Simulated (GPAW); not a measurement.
## Near-edge structure at the P K edge of NbPS (Immm)

What does one-electron theory with a core hole give for the P K edge of NbPS (Immm)?

Calculated with GPAW 26.7.0; X-ray absorption from dipole matrix elements to empty bands, plane-wave PAW LDA.

## (1) Set-up

Symmetry: Immm, No. 71, orthorhombic system. Conventional cell: a = 3.438 Å, b = 4.725 Å, c = 11.880 Å, α = 90.00°, β = 90.00°, γ = 90.00°. Nb has 4 P at 2.58 Å and 4 S at 2.59 to 2.61 Å nearest. Nearest to S lie 4 Nb at 2.59 to 2.61 Å. Nearest to P lie 2 P at 2.22 to 2.50 Å and 4 Nb at 2.58 Å. Farther neighbours and most contacts between anions are not listed.

## (2) The field without a hole

The ground state comes first: it tells whether the system has a gap, which decides how the excited electron is treated.

Input file scf.py:

```python
import numpy as np
from ase import Atoms
from ase.parallel import parprint, paropen
from gpaw import GPAW, PW, FermiDirac, Mixer, MixerDif, setup_paths
from gpaw.test import gen
setup_paths.insert(0, '.')
gen('P', name='nch1s', xcname='LDA', corehole=(1, 0, 0), write_xml=True)
from gpaw.mpi import world
world.barrier()

atoms = Atoms('Nb2S2P2',
    cell=[[-1.719, 2.3625, 5.94],
     [1.719, -2.3625, 5.94],
     [1.719, 2.3625, -5.94]],
    scaled_positions=[[0.6232, 0.1232, 0.5],
     [0.3768, 0.8768, 0.5],
     [0.212, 0.212, 0],
     [0.788, 0.788, 0],
     [0.765, 0.5, 0.265],
     [0.235, 0.5, 0.735]],
    pbc=True)
atoms.calc = calc = GPAW(legacy_gpaw=True, mode=PW(430), xc='LDA', setups={4: 'nch1s'},
    kpts={'size': (9, 9, 9), 'gamma': True}, occupations=FermiDirac(0.05),
    charge=0, mixer=Mixer(0.1, 5, 50), maxiter=150,
    convergence={'density': 0.0001}, txt='scf.txt')
energy = atoms.get_potential_energy() + calc.get_reference_energy()
ef = calc.get_fermi_level()
out = dict(energy=energy, fermi=ef, forces=atoms.get_forces().tolist())
parprint(f'all-electron energy {energy:.4f} eV, Fermi level {ef:.4f} eV')
ev = np.array([[calc.get_eigenvalues(k, s) for k in range(len(calc.get_ibz_k_points()))] for s in range(calc.get_number_of_spins())])
out['homo'], out['lumo'], out['counts'] = ev[ev < ef].max(), ev[ev > ef].min(), sorted(set((ev < ef).sum((0, 2)).tolist()))
out['filled'] = (ev[:, 0] < ef).sum(1).tolist()
import json
with paropen('out.json', 'w') as f:
    json.dump(out, f)
```

Launch:

```console
OMP_NUM_THREADS=1 mpirun -n 4 gpaw python scf.py
```

Numbers of over 12 decimals in the logs are rounded to 6 here.

What it wrote:

```text
Input parameters:
  convergence: {density: 0.0001}
  kpts: {gamma: True,
         size: (9, 9, 9)}
  maxiter: 150
  mixer: {backend: pulay,
          beta: 0.1,
          method: separate,
          nmaxold: 5,
          weight: 50}
  mode: {ecut: 430.0,
         name: pw}
  occupations: {fixmagmom: False,
                name: fermi-dirac,
                width: 0.05}
  setups: {4: nch1s}

Initialize ...

[... PAW data sets ...]

Reference energy: -247785.439622  # eV

Spin-paired calculation

[... convergence settings ...]
Symmetries present (total): 4
  [... symmetry matrices ...]

729 k-points: 9 x 9 x 9 Monkhorst-Pack grid
125 k-points in the irreducible part of the Brillouin zone
       k-points in crystal coordinates                weights
   0:     0.00000000    0.00000000    0.00000000          1/729
   1:     0.11111111   -0.11111111   -0.11111111          2/729
   2:     0.11111111   -0.11111111    0.00000000          4/729
   3:     0.11111111   -0.11111111    0.11111111          2/729
   4:     0.11111111    0.00000000   -0.11111111          4/729
   5:     0.11111111    0.00000000    0.00000000          4/729
   6:     0.11111111    0.11111111   -0.11111111          2/729
   7:     0.22222222   -0.22222222   -0.22222222          2/729
   8:     0.22222222   -0.22222222   -0.11111111          4/729
   9:     0.22222222   -0.22222222    0.00000000          4/729
          ...
 124:     0.44444444    0.44444444    0.44444444          8/729

Wave functions: Plane wave expansion
  Cutoff energy: 430.000 eV
  Number of coefficients (min, max): 1923, 1967
  Pulay-stress correction: 0.000000 eV/Ang^3 (de/decut=0.000000)
  Using FFTW library
  Wavefunction extrapolation:
    Improved wavefunction reuse through dual PAW basis

Occupation numbers: Fermi-Dirac:
  width: 0.0500  # eV

Eigensolver
   Davidson(niter=2)

Densities:
  Coarse grid: 32*32*32 grid
  Fine grid: 64*64*64 grid
  Total Charge: 0.000000

Density mixing:
  Method: separate
  Backend: pulay
  Linear mixing parameter: 0.1
  old densities: 5
  Width of damping distribution: 1.1
  Damping of long wavelength oscillations: 50

[... Hamiltonian set-up ...]
Number of atoms: 6
Number of atomic orbitals: 42
Number of bands in calculation: 33
Number of valence electrons: 48
Bands to converge: occupied

... initialized

Initializing position-dependent things.

Density initialized from atomic densities
Creating initial wave functions:
  33 bands from LCAO basis set

       S

        P

           Nb

       S Nb

            P

Atomic positions and initial magnetic moments

Positions:
   0 Nb     0.000000    2.362500    1.463616    ( 0.0000,  0.0000,  0.0000)
   1 Nb     1.719000    0.000000    4.476384    ( 0.0000,  0.0000,  0.0000)
   2 S     -0.000000   -0.000000    2.518560    ( 0.0000,  0.0000,  0.0000)
   3 S      0.000000    0.000000    9.361440    ( 0.0000,  0.0000,  0.0000)
   4 P     -0.000000    1.252125    5.940000    ( 0.0000,  0.0000,  0.0000)
   5 P      1.719000    1.110375   -0.000000    ( 0.0000,  0.0000,  0.0000)

Unit cell:
           periodic     x           y           z      points  spacing
  1. axis:    yes   -1.719000    2.362500    5.940000    32     0.1372
  2. axis:    yes    1.719000   -2.362500    5.940000    32     0.1032
  3. axis:    yes    1.719000    2.362500   -5.940000    32     0.0869

  Lengths:   6.619665   6.619665   6.619665
  Angles:  149.897754 138.181212  52.382353

Effective grid spacing dv^(1/3) = 0.1433

iter:   1   -53.117289
iter:   2   -51.509881   -1.03  -1.04
iter:   3   -50.252789   -0.93  -1.14
iter:   4   -50.283471   -2.24  -1.33
iter:   5   -50.094159   -1.39  -1.40
iter:   6   -50.069383   -2.45  -1.91
iter:   7   -50.040235   -2.50  -2.10
iter:   8   -50.041062   -3.49  -2.45
iter:   9   -50.038078c  -3.59  -2.64
iter:  10   -50.038193c  -4.28  -3.02
iter:  11   -50.037903c  -5.25  -3.07
iter:  12   -50.037814c  -5.08  -3.30
iter:  13   -50.037828c  -6.20  -3.50
iter:  14   -50.037810c  -6.47  -3.53
iter:  15   -50.037809c  -6.85  -3.65
iter:  16   -50.037803c  -7.07  -3.83
iter:  17   -50.037802c  -7.16  -4.00c
iter:  18   -50.037802c  -8.11c -4.34c

Converged after 18 iterations.

Dipole moment: (0.000000, -0.000000, -0.000000) |e|*Ang

Energy contributions relative to reference atoms: (reference = -247785.439622)

Kinetic:        +19.198819
Potential:      -27.289146
External:        +0.000000
XC:             -41.734543
Entropy (-ST):   -0.027081
Local:           -0.199391
SIC:             +0.000000
--------------------------
Free energy:    -50.051342
Extrapolated:   -50.037802

Showing only first 2 kpts
 Kpt  Band  Eigenvalues  Occupancy
  0    22      8.95457    2.00000
  0    23      9.89051    1.99824
  0    24     10.29236    0.53742
  0    25     10.40294    0.07737

  1    22      7.93806    2.00000
  1    23      9.36399    2.00000
  1    24     10.57576    0.00254
  1    25     11.46212    0.00000

Fermi level: 10.24230

No gap
No difference between direct/indirect transitions

Forces in eV/Ang:
  0 Nb    0.00000    0.00000    0.17763
  1 Nb    0.00000    0.00000   -0.17763
  2 S     0.00000   -0.00000    0.16130
  3 S     0.00000   -0.00000   -0.16130
  4 P     0.00000   -0.39735    0.00000
  5 P     0.00000    0.39735    0.00000
Scalar-relativistic atomic LDA calculation for P (Phosphorus, Z=15)
Core hole in 1s state (1s occupation: 2.0)
450 radial gridpoints.
|------------------------------------------------|
|------------------------------------------------|
[... the atom generator's iteration count ...]

Energy contributions:
-------------------------
Kinetic:     +341.479749
XC:           -21.839194
Potential:   -660.402537
-------------------------
Total:       -340.761981

state      eigenvalue         ekin         rmax
-----------------------------------------------
1s^2.0 :   -76.281580   106.327718        0.068
2s^2.0 :    -6.362337    15.621703        0.420
2p^6.0 :    -4.575935    14.804944        0.354
3s^2.0 :    -0.515028     2.181743        1.565
3p^3.0 :    -0.205646     1.462587        1.827
-----------------------------------------------
(units: Bohr and Hartree)

Generating PAW setup
Kinetic energy of the core from tauc = 333.550059
Cutoffs:
rc(s)=1.800
rc(p)=1.800
rc(d)=1.800
rc(vbar)=1.620
rc(comp)=1.800
rc(nct)=1.800

Kinetic energy of the core states: 332.728503
Charge: 0.0
Core electrons: 10.0
Valence electrons: 5.0
Pseudo-core charge: 0.181656
Shape function alpha=3.086
Pseudo-electron charge 5.454854
state    eigenvalue         norm
--------------------------------
3s(2) :    -0.515028     1.126397
*s    :     0.484972
3p(3) :    -0.205646     1.006802
*p    :     0.794354
*d    :     0.000000
--------------------------------

Diagonalizing with gridspacing h=0.050

state   all-electron     PAW
-------------------------------
3s:      -0.515028    -0.515337
3p:      -0.205646    -0.205904
*d:                    0.038554
*f:                    0.072541
-------------------------------
all-electron energy -247835.4774 eV, Fermi level 10.2423 eV
```

It took 63 s on 4 MPI ranks of Arm Neoverse V2, shared host; peak memory 0.27 GiB; 4.2 min of CPU time.

The mesh shows no gap, so the system is treated as a metal and the core electron is put at the Fermi level (neutral cell).

## (3) Reference energy of the supercell

The photon energy needs a difference of total energies, so the cell and mesh of the coming hole run are first run without a hole.

scf.py, as its differences from that of step 2:

```diff
@@ -10,15 +10,33 @@
 
-atoms = Atoms('Nb2S2P2',
-    cell=[[-1.719, 2.3625, 5.94],
-     [1.719, -2.3625, 5.94],
-     [1.719, 2.3625, -5.94]],
-    scaled_positions=[[0.6232, 0.1232, 0.5],
-     [0.3768, 0.8768, 0.5],
-     [0.212, 0.212, 0],
-     [0.788, 0.788, 0],
-     [0.765, 0.5, 0.265],
-     [0.235, 0.5, 0.735]],
+atoms = Atoms('Nb8S8P8',
+    cell=[[1.719, 2.3625, 5.94],
+     [-6.876, 0, 0],
+     [-1.719, -7.0875, 5.94]],
+    scaled_positions=[[0.4348, 0.1558, 0.8116],
+     [0.9348, 0.4058, 0.3116],
+     [0.4348, 0.6558, 0.8116],
+     [0.9348, 0.9058, 0.3116],
+     [0.5652, 0.8442, 0.1884],
+     [0.0652, 0.0942, 0.6884],
+     [0.5652, 0.3442, 0.1884],
+     [0.0652, 0.5942, 0.6884],
+     [0.318, 0.053, 0.106],
+     [0.818, 0.303, 0.606],
+     [0.318, 0.553, 0.106],
+     [0.818, 0.803, 0.606],
+     [0.182, 0.197, 0.394],
+     [0.682, 0.447, 0.894],
+     [0.182, 0.697, 0.394],
+     [0.682, 0.947, 0.894],
+     [0.8825, 0.19125, 0.1175],
+     [0.3825, 0.44125, 0.6175],
+     [0.8825, 0.69125, 0.1175],
+     [0.3825, 0.94125, 0.6175],
+     [0.1175, 0.80875, 0.8825],
+     [0.6175, 0.05875, 0.3825],
+     [0.1175, 0.30875, 0.8825],
+     [0.6175, 0.55875, 0.3825]],
     pbc=True)
-atoms.calc = calc = GPAW(legacy_gpaw=True, mode=PW(430), xc='LDA', setups={4: 'nch1s'},
-    kpts={'size': (9, 9, 9), 'gamma': True}, occupations=FermiDirac(0.05),
+atoms.calc = calc = GPAW(legacy_gpaw=True, mode=PW(430), xc='LDA', setups={16: 'nch1s'},
+    kpts={'size': (3, 3, 2), 'gamma': True}, occupations=FermiDirac(0.1),
     charge=0, mixer=Mixer(0.1, 5, 50), maxiter=150,
```

What it wrote:

```text
Input parameters:
  convergence: {density: 0.0001}
  kpts: {gamma: True,
         size: (3, 3, 2)}
  maxiter: 150
  mixer: {backend: pulay,
          beta: 0.1,
          method: separate,
          nmaxold: 5,
          weight: 50}
  mode: {ecut: 430.0,
         name: pw}
  occupations: {fixmagmom: False,
                name: fermi-dirac,
                width: 0.1}
  setups: {16: nch1s}

Initialize ...

[...]
3s(2) :    -0.515028     1.126397
*s    :     0.484972
3p(3) :    -0.205646     1.006802
*p    :     0.794354
*d    :     0.000000
--------------------------------

Diagonalizing with gridspacing h=0.050

state   all-electron     PAW
-------------------------------
3s:      -0.515028    -0.515337
3p:      -0.205646    -0.205904
*d:                    0.038554
*f:                    0.072541
-------------------------------
all-electron energy -991341.9754 eV, Fermi level 10.2314 eV
[key lines of the parts left out:]
Converged after 21 iterations.
Dipole moment: (-0.000000, -0.000000, 0.000000) |e|*Ang
Free energy:   -200.418150
Fermi level: 10.23143
```

The job ended after 1.8 min (4 MPI ranks; peak memory 0.35 GiB).

Reference energy: -991341.975 eV with the cores included.

(Part 1 of 2 ends here.)

[Banner, clock and machine lines of the logs are left out without a mark of their own.]

[Logs are printed without paths, hosts, clocks, repeated set-up lines and the standing remarks that a program may print on its own settings, such as how far it seeks lower states.]

[Hosts, paths, dates, database ids (printed as entryN), source tags and the programs' standing remarks are cut or masked in the printed files.]

[Lists of maxima count a maximum above −3 eV only where it reaches 4 % of the highest in the window and stands out from its surroundings by 2 % of it (1.5 % where it reaches 55 %); shoulders and weaker maxima are passed over, and of the rest the first, up to two pre-edge ones and the few strongest are named.]
